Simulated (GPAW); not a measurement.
# Cost against accuracy in the optics of BaF2 (Frankdicksonite)

How far do the settings move the optical read-outs of BaF2 (Frankdicksonite)?

Method: DFT, LDA, plane-wave PAW (GPAW data sets), scalar-relativistic, RPA, optical limit, in GPAW 26.7.0.

## Step 1: The starting structure

The structure is cubic, space group Fm-3m (No. 225). The conventional cell has a = 6.200 Å, b = 6.200 Å, c = 6.200 Å, α = 90.00°, β = 90.00°, γ = 90.00°. Nearest to Ba lie 8 F at 2.68 Å. F has 4 Ba at 2.68 Å nearest. Farther neighbours and most contacts between anions are not listed.

As a file:

```
Ba F
1.0
     0.00000    3.10005    3.10005
     3.10005    0.00000    3.10005
     3.10005    3.10005    0.00000
Ba F
1 2
Direct
  0.00000 0.00000 0.00000
  0.75000 0.75000 0.75000
  0.25000 0.25000 0.25000
```

## Step 2: Ground state

First the ground state: is it a metal or has it a gap?

This step: DFT, LDA, plane-wave PAW (GPAW data sets), scalar-relativistic, ground state (GPAW 26.7.0).

Input file gs.py:

```python
from ase import Atoms
from ase.dft.bandgap import bandgap
from gpaw import GPAW, PW, FermiDirac

atoms = Atoms(['Ba', 'F', 'F'],
              cell=[[0.000000000000, 3.100050000000, 3.100050000000],
                    [3.100050000000, 0.000000000000, 3.100050000000],
                    [3.100050000000, 3.100050000000, 0.000000000000]],
              scaled_positions=[[0.000000000000, 0.000000000000, 0.000000000000],
                                [0.750000000000, 0.750000000000, 0.750000000000],
                                [0.250000000000, 0.250000000000, 0.250000000000]],
              pbc=[True, True, True])
atoms.calc = GPAW(mode=PW(500), xc='LDA', kpts={'size': (6, 6, 6), 'gamma': True},
                  occupations=FermiDirac(0.05), maxiter=150, txt='gs.txt')
print('energy (eV)', atoms.get_potential_energy())
print('Fermi level (eV)', atoms.calc.get_fermi_level())
print('valence electrons', atoms.calc.get_number_of_electrons())
print('gap (eV)', bandgap(atoms.calc, output=None)[0])
print('direct gap (eV)', bandgap(atoms.calc, direct=True, output=None)[0])
atoms.calc.write('gs.gpw')
```

The run is started by

```bash
> OMP_NUM_THREADS=1 python gs.py
```

Numbers of over 12 decimals in the logs are rounded to 6 here.

The program printed:

```text
__  _  _
 | _ |_)|_||  |
 |__||  | ||/\| - 26.7.0

Versions:
  Python: 3.12.14
  ASE:    3.29.0
  Numpy:  2.5.5
  Scipy:  1.18.1
  Libxc:  7.0.0

Input parameters:
  mode=PW(ecut=500.0),
  kpts=MonkhorstPack(size=(6, 6, 6), gamma=True),
  maxiter=150,
  occupations=Occupations(name='fermi-dirac', width=0.05, fixmagmom=False),
  xc=XC(name='LDA')

Diagonalizing LCAO Hamiltonian
Converting LCAO to pw mode

[...]
|         11 |         1.332 |     2.000 |
|         12 |         7.823 |     0.000 |

Gap: 6.420 eV
Transition (v -> c):
  (s=0, k=3, n=11, [0.33, 0.17, 0.17]) -> (s=0, k=0, n=12, [0.00, 0.00, 0.00])
Direct/indirect transitions are different
Direct gap: 6.491 eV
Transition at: (s=0, k=0, n=11, [0.00, 0.00, 0.00])

--- standard output ---
energy (eV) -18.309228
Fermi level (eV) 3.682884
valence electrons 24.0
gap (eV) 6.420405
direct gap (eV) 6.490908
[key lines of the parts left out:]
Converged in 9 steps
Free energy:     -18.309228
dipole moment: (-37.407402, -37.407402, -37.407402)  # |e|*Ang
```

Elapsed: 7.8 s, on 1 thread of Arm Neoverse V1, shared host; peak memory 0.14 GiB.

Numbers from this step:

| Item | Value |
| --- | --- |
| energy | -18.31 eV |
| Fermi energy | 3.683 eV |
| gap on the k-mesh | 6.420 eV |
| direct gap on the mesh | 6.491 eV |
| electrons | 24 |

There is a gap, 6.42 eV on this mesh (points off the mesh can give less), so no carriers' term is needed.

## Step 3: Bands for the response

The response needs many more empty bands than the density does.

This step: DFT, LDA, plane-wave PAW (GPAW data sets), scalar-relativistic, bands at fixed density (GPAW 26.7.0).

Input file nscf.py:

```python
from ase.dft.bandgap import bandgap
from gpaw import GPAW, FermiDirac

calc = GPAW('gs.gpw').fixed_density(kpts={'size': (8, 8, 8), 'gamma': True}, nbands=62, convergence={'bands': 56},
                                    occupations=FermiDirac(0.001), txt='nscf.txt')
print('gap (eV)', bandgap(calc, output=None)[0])
print('direct gap (eV)', bandgap(calc, direct=True, output=None)[0])
print('top band over the Fermi level (eV)', min(calc.get_eigenvalues(kpt=k)[55] for k in range(len(calc.get_ibz_k_points()))) - calc.get_fermi_level())
calc.write('full.gpw', mode='all')
```

The run is started by

```bash
> OMP_NUM_THREADS=1 python nscf.py
```

The program printed:

```text
Diagonalizing LCAO Hamiltonian
Converting LCAO to pw mode
convergence criteria:
- Maximum integral of absolute [eigenst]ate change: 4e-08 eV^2 / valence electron
maximum number of iterations: 150

SCF iterations
|iter     |      energy | eigst |  dens |
|iter:   1||             | +3.80 |       |
|iter:   2||             | +2.61 |       |
|iter:   3||             | +1.49 |       |
[...]
|iter:  18||             | -7.09 |       |
|iter:  19||             | -7.36 |       |
|iter:  20||             | -7.66c|       |
SCF steps: 20
  __  _  _
 | _ |_)|_||  |
 |__||  | ||/\| - 26.7.0

Versions:
  Python: 3.12.14
  ASE:    3.29.0
  Numpy:  2.5.5
  Scipy:  1.18.1
  Libxc:  7.0.0

Input parameters:
  mode=PW(ecut=500.0),
  convergence={'bands': 56},
  gpts=array([24, 24, 24]),
  kpts=MonkhorstPack(size=(8, 8, 8), gamma=True),
  maxiter=150,
  nbands=62,
  occupations=Occupations(name='fermi-dirac', width=0.001, fixmagmom=False),
  parallel={},
  xc=XC(name='LDA')

--- standard output ---
gap (eV) 6.404420
direct gap (eV) 6.490908
top band over the Fermi level (eV) 39.262344
```

Wall time 95 s (1 thread); peak memory 0.2 GiB.

This step gave:

- gap on the k-mesh: 6.404 eV

## Step 4: Dielectric function, RPA

Transitions between filled and empty bands, summed over the zone, give the optical response, so mesh, band count and broadening shape it.

The induced potential is part of this response.

This step: DFT, LDA, plane-wave PAW (GPAW data sets), scalar-relativistic, RPA, optical limit (GPAW 26.7.0).

Input file df.py:

```python
from gpaw.response.df import DielectricFunction

df = DielectricFunction('full.gpw', frequencies={'type': 'nonlinear', 'domega0': 0.03, 'omega2': 8},
                        ecut=50,
                        eta=0.15,
                        nbands=56,
                        txt='df.txt')
for direction in ['x']:
    df.get_dielectric_function(xc='RPA', direction=direction, filename=f'df_{direction}.csv')
```

The run is started by

```bash
> OMP_NUM_THREADS=1 python df.py
```

The program printed:

```text
Using integrator: PointIntegrator
NonLinearFrequencyDescriptor(from 0.000 to 72.254 eV, 509 points)
Nonperiodic BCs:  [False False False]
Using integrator: PointIntegrator
NonLinearFrequencyDescriptor(from 0.000 to 72.254 eV, 509 points)
Nonperiodic BCs:  [False False False]

Calculating chi0 body with:
    Ground state adapter containing:
    Number of spins: 1
    Number of kpoints: 512
    Number of irreducible kpoints: 29
    Number of completely occupied states: 12
    Number of partially occupied states: 12

    Linear response parametrization:
    q_c: [0.0, 0.0, 0.0]
[...]
Calculating chi0 optical extensions with:
    Ground state adapter containing:
    Number of spins: 1
    Number of kpoints: 512
    Number of irreducible kpoints: 29
    Number of completely occupied states: 12
    Number of partially occupied states: 12

    Linear response parametrization:
    Number of frequency points: 509
    Planewave cutoff: 50.0
    Number of bands: 56
    Number of planewaves: 59
    Broadening (eta): 0.15
Integrating chi0 head and wings.

Symmetries of q_c:
    Direct symmetries (Uq -> q): 48
    Indirect symmetries (TUq -> q): 0
In total 48 allowed symmetries.

29 groups of equivalent kpoints. 94.3359375% reduction.

Integral kind: spectral function wings
```

Run time: 13 s. Hardware: 1 thread; peak memory 0.31 GiB.

Read-outs, printed or worked out from the files:

```
electronic dielectric constant ε∞, mean over x, y and z (by symmetry where fewer were run) : 2.316
main peak of Im epsilon, first axis                                                        : 9.684 eV
```

Values under the direct gap are tails of Lorentzian lines. Table of Im ε, E ∥ x by photon energy; read off at these points:

```
photon energy (eV)  Im ε, E ∥ x
             0.000            0
             0.250       6.9e-4
             0.500      0.00138
             0.750      0.00209
             1.000      0.00281
             1.250      0.00356
             1.500      0.00433
             1.750      0.00514
             2.000      0.00600
             2.250      0.00691
             2.500      0.00789
             2.750      0.00895
             3.000       0.0101
             3.250       0.0114
             3.500       0.0128
             3.750       0.0144
             4.000       0.0162
             4.250       0.0183
             4.500       0.0207
             4.750       0.0236
             5.000       0.0272
             5.250       0.0317
             5.500       0.0375
             5.750       0.0458
             6.000       0.0588
             6.250       0.0858
             6.500        0.155
             6.750        0.290
             7.000        0.439
             7.250        0.455
             7.500        0.752
             7.750        0.851
             8.000        0.993
             8.250         1.02
             8.500         1.10
             8.750         1.51
             9.000         1.62
             9.250         2.72
             9.500         3.37
             9.684         3.94
             9.750         3.82
            10.000         3.03
            10.250         2.96
            10.500         3.09
            10.750         2.27
            11.000         1.89
            11.250         1.50
            11.500         1.51
            11.750         2.19
            11.866         2.34
            12.000         2.18
            12.250         1.61
            12.500         1.37
            12.750         1.01
            13.000        0.674
            13.250        0.567
            13.500        0.512
            13.750        0.760
```

The most distinct maxima of the Im ε, E ∥ x lie at 9.68 and 11.87 eV, the highest at 9.68 eV. 

## Step 5: Scissors of 0.4 eV

The gap is opened by hand; the transitions move up and the static response falls.

df.py: that of step 4 with these lines changed.

```diff
@@ -6,2 +6,3 @@
                         nbands=56,
+                        eshift=0.4,
                         txt='df.txt')
```

The run is started by

```bash
> OMP_NUM_THREADS=1 python df.py
```

The program printed:

```text
Using integrator: PointIntegrator
NonLinearFrequencyDescriptor(from 0.000 to 72.254 eV, 509 points)
Nonperiodic BCs:  [False False False]
Using integrator: PointIntegrator
NonLinearFrequencyDescriptor(from 0.000 to 72.254 eV, 509 points)
Nonperiodic BCs:  [False False False]

Calculating chi0 body with:
    Ground state adapter containing:
    Number of spins: 1
    Number of kpoints: 512
    Number of irreducible kpoints: 29
    Number of completely occupied states: 12
    Number of partially occupied states: 12

    Linear response parametrization:
    q_c: [0.0, 0.0, 0.0]
[...]
Calculating chi0 optical extensions with:
    Ground state adapter containing:
    Number of spins: 1
    Number of kpoints: 512
    Number of irreducible kpoints: 29
    Number of completely occupied states: 12
    Number of partially occupied states: 12

    Linear response parametrization:
    Number of frequency points: 509
    Planewave cutoff: 50.0
    Number of bands: 56
    Number of planewaves: 59
    Broadening (eta): 0.15
Integrating chi0 head and wings.

Symmetries of q_c:
    Direct symmetries (Uq -> q): 48
    Indirect symmetries (TUq -> q): 0
In total 48 allowed symmetries.

29 groups of equivalent kpoints. 94.3359375% reduction.

Integral kind: spectral function wings
```

It took 13 s on 1 thread; peak memory 0.31 GiB.

Numbers from this step:

```
electronic dielectric constant ε∞, mean over x, y and z (by symmetry where fewer were run) : 2.278
main peak of Im epsilon, first axis                                                        : 10.08 eV
```

The Im ε has structure finer than the step of the table below, so its rows give means over 0.5 eV, whole bins alone (the curve runs from 0 to 14.0 eV). Peaks (eV: height): base run 9.68: 3.94, 11.87: 2.34; scissors of 0.4 eV 10.10: 3.94, 12.26: 2.34.

The runs together. Im ε against photon energy; means over each step:

```
photon energy (eV)  base run  scissors of 0.4 eV
               0.5   0.00139             0.00124
               1.0   0.00282             0.00251
               1.5   0.00434             0.00385
               2.0   0.00601             0.00532
               2.5   0.00791             0.00695
               3.0    0.0101             0.00884
               3.5    0.0128              0.0111
               4.0    0.0162              0.0139
               4.5    0.0208              0.0174
               5.0    0.0274              0.0223
               5.5    0.0379              0.0294
               6.0    0.0610              0.0413
               6.5     0.160              0.0710
               7.0     0.411               0.212
               7.5     0.717               0.441
               8.0     0.968               0.785
               8.5      1.17               0.995
               9.0      1.82                1.28
               9.5      3.40                2.10
              10.0      3.14                3.54
              10.5      2.87                3.03
              11.0      1.87                2.71
              11.5      1.65                1.73
              12.0      2.09                1.81
              12.5      1.34                1.94
              13.0     0.719                1.21
              13.5     0.564               0.645
```

ε∞ goes from 2.32 to 2.28 and the main peak goes from 9.68 to 10.1 eV, at about the same cost with the bands' step included (this step alone took 13 s, against 13 s).

## Step 6: Scissors of 0.8 eV

A scissors shift moves all empty bands up rigidly, as a cheap stand-in for the quasiparticle correction.

df.py: that of step 5 with these lines changed.

```diff
@@ -6,3 +6,3 @@
                         nbands=56,
-                        eshift=0.4,
+                        eshift=0.8,
                         txt='df.txt')
```

The run is started by

```bash
> OMP_NUM_THREADS=1 python df.py
```

The program printed:

```text
Using integrator: PointIntegrator
NonLinearFrequencyDescriptor(from 0.000 to 72.254 eV, 509 points)
Nonperiodic BCs:  [False False False]
Using integrator: PointIntegrator
NonLinearFrequencyDescriptor(from 0.000 to 72.254 eV, 509 points)
Nonperiodic BCs:  [False False False]

Calculating chi0 body with:
    Ground state adapter containing:
    Number of spins: 1
    Number of kpoints: 512
    Number of irreducible kpoints: 29
    Number of completely occupied states: 12
    Number of partially occupied states: 12

    Linear response parametrization:
    q_c: [0.0, 0.0, 0.0]
[...]
Calculating chi0 optical extensions with:
    Ground state adapter containing:
    Number of spins: 1
    Number of kpoints: 512
    Number of irreducible kpoints: 29
    Number of completely occupied states: 12
    Number of partially occupied states: 12

    Linear response parametrization:
    Number of frequency points: 509
    Planewave cutoff: 50.0
    Number of bands: 56
    Number of planewaves: 59
    Broadening (eta): 0.15
Integrating chi0 head and wings.

Symmetries of q_c:
    Direct symmetries (Uq -> q): 48
    Indirect symmetries (TUq -> q): 0
In total 48 allowed symmetries.

29 groups of equivalent kpoints. 94.3359375% reduction.

Integral kind: spectral function wings
```

Wall time 13 s (1 thread); peak memory 0.31 GiB.

This step gave:

```
electronic dielectric constant ε∞, mean over x, y and z (by symmetry where fewer were run) : 2.243
main peak of Im epsilon, first axis                                                        : 10.49 eV
```

The Im ε has structure finer than the step of the table below, so its rows give means over 0.5 eV, whole bins alone (the curve runs from 0 to 14.0 eV). Peaks (eV: height): base run 9.68: 3.94, 11.87: 2.34; scissors of 0.8 eV 10.52: 3.90, 12.67: 2.34.

The runs together. The Im ε by photon energy; means over each step:

```
photon energy (eV)  base run  scissors of 0.8 eV
               0.5   0.00139             0.00111
               1.0   0.00282             0.00224
               1.5   0.00434             0.00344
               2.0   0.00601             0.00473
               2.5   0.00791             0.00616
               3.0    0.0101             0.00779
               3.5    0.0128             0.00970
               4.0    0.0162              0.0120
               4.5    0.0208              0.0149
               5.0    0.0274              0.0186
               5.5    0.0379              0.0238
               6.0    0.0610              0.0315
               6.5     0.160              0.0451
               7.0     0.411              0.0855
               7.5     0.717               0.278
               8.0     0.968               0.475
               8.5      1.17               0.837
               9.0      1.82                1.02
               9.5      3.40                1.39
              10.0      3.14                2.42
              10.5      2.87                3.56
              11.0      1.87                3.01
              11.5      1.65                2.49
              12.0      2.09                1.62
              12.5      1.34                1.99
              13.0     0.719                1.77
              13.5     0.564                1.08
```

ε∞ goes from 2.32 to 2.24 and the main peak goes from 9.68 to 10.5 eV, at about the same cost with the bands' step included (this step alone took 13 s, against 13 s).

## Step 7: Scissors of 1.2 eV

df.py: that of step 6 with these lines changed.

```diff
@@ -6,3 +6,3 @@
                         nbands=56,
-                        eshift=0.8,
+                        eshift=1.2,
                         txt='df.txt')
```

The run is started by

```bash
> OMP_NUM_THREADS=1 python df.py
```

The program printed:

```text
Using integrator: PointIntegrator
NonLinearFrequencyDescriptor(from 0.000 to 72.254 eV, 509 points)
Nonperiodic BCs:  [False False False]
Using integrator: PointIntegrator
NonLinearFrequencyDescriptor(from 0.000 to 72.254 eV, 509 points)
Nonperiodic BCs:  [False False False]

Calculating chi0 body with:
    Ground state adapter containing:
    Number of spins: 1
    Number of kpoints: 512
    Number of irreducible kpoints: 29
    Number of completely occupied states: 12
    Number of partially occupied states: 12

    Linear response parametrization:
    q_c: [0.0, 0.0, 0.0]
[...]
Calculating chi0 optical extensions with:
    Ground state adapter containing:
    Number of spins: 1
    Number of kpoints: 512
    Number of irreducible kpoints: 29
    Number of completely occupied states: 12
    Number of partially occupied states: 12

    Linear response parametrization:
    Number of frequency points: 509
    Planewave cutoff: 50.0
    Number of bands: 56
    Number of planewaves: 59
    Broadening (eta): 0.15
Integrating chi0 head and wings.

Symmetries of q_c:
    Direct symmetries (Uq -> q): 48
    Indirect symmetries (TUq -> q): 0
In total 48 allowed symmetries.

29 groups of equivalent kpoints. 94.3359375% reduction.

Integral kind: spectral function wings
```

It took 13 s on 1 thread; peak memory 0.31 GiB.

Numbers from this step:

```
electronic dielectric constant ε∞, mean over x, y and z (by symmetry where fewer were run) : 2.209
main peak of Im epsilon, first axis                                                        : 10.88 eV
```

The Im ε has structure finer than the step of the table below, so its rows give means over 0.5 eV, whole bins alone (the curve runs from 0 to 14.0 eV). Peaks (eV: height): base run 9.68: 3.94, 11.87: 2.34; scissors of 1.2 eV 10.88: 3.93, 13.08: 2.34.

The runs together. Table of Im ε by photon energy; means over each step:

```
photon energy (eV)  base run  scissors of 1.2 eV
               0.5   0.00139              1.0e-3
               1.0   0.00282             0.00202
               1.5   0.00434             0.00309
               2.0   0.00601             0.00424
               2.5   0.00791             0.00550
               3.0    0.0101             0.00692
               3.5    0.0128             0.00855
               4.0    0.0162              0.0105
               4.5    0.0208              0.0129
               5.0    0.0274              0.0159
               5.5    0.0379              0.0198
               6.0    0.0610              0.0253
               6.5     0.160              0.0338
               7.0     0.411              0.0496
               7.5     0.717               0.105
               8.0     0.968               0.335
               8.5      1.17               0.539
               9.0      1.82               0.886
               9.5      3.40                1.04
              10.0      3.14                1.50
              10.5      2.87                2.77
              11.0      1.87                3.50
              11.5      1.65                3.01
              12.0      2.09                2.26
              12.5      1.34                1.54
              13.0     0.719                2.12
              13.5     0.564                1.61
```

ε∞ goes from 2.32 to 2.21 and the main peak goes from 9.68 to 10.9 eV, at about the same cost with the bands' step included (this step alone took 13 s, against 13 s).

[end of part 1 of 2]

[Machine, clock and banner lines and Python warnings are left out of the logs.]

[Logs are printed without paths, hosts, clocks, repeated set-up lines and the standing remarks that a program may print on its own settings, such as how far it seeks lower states.]

[Hosts, paths, dates, database ids (printed as entryN), source tags and the programs' standing remarks are cut or masked in the printed files.]
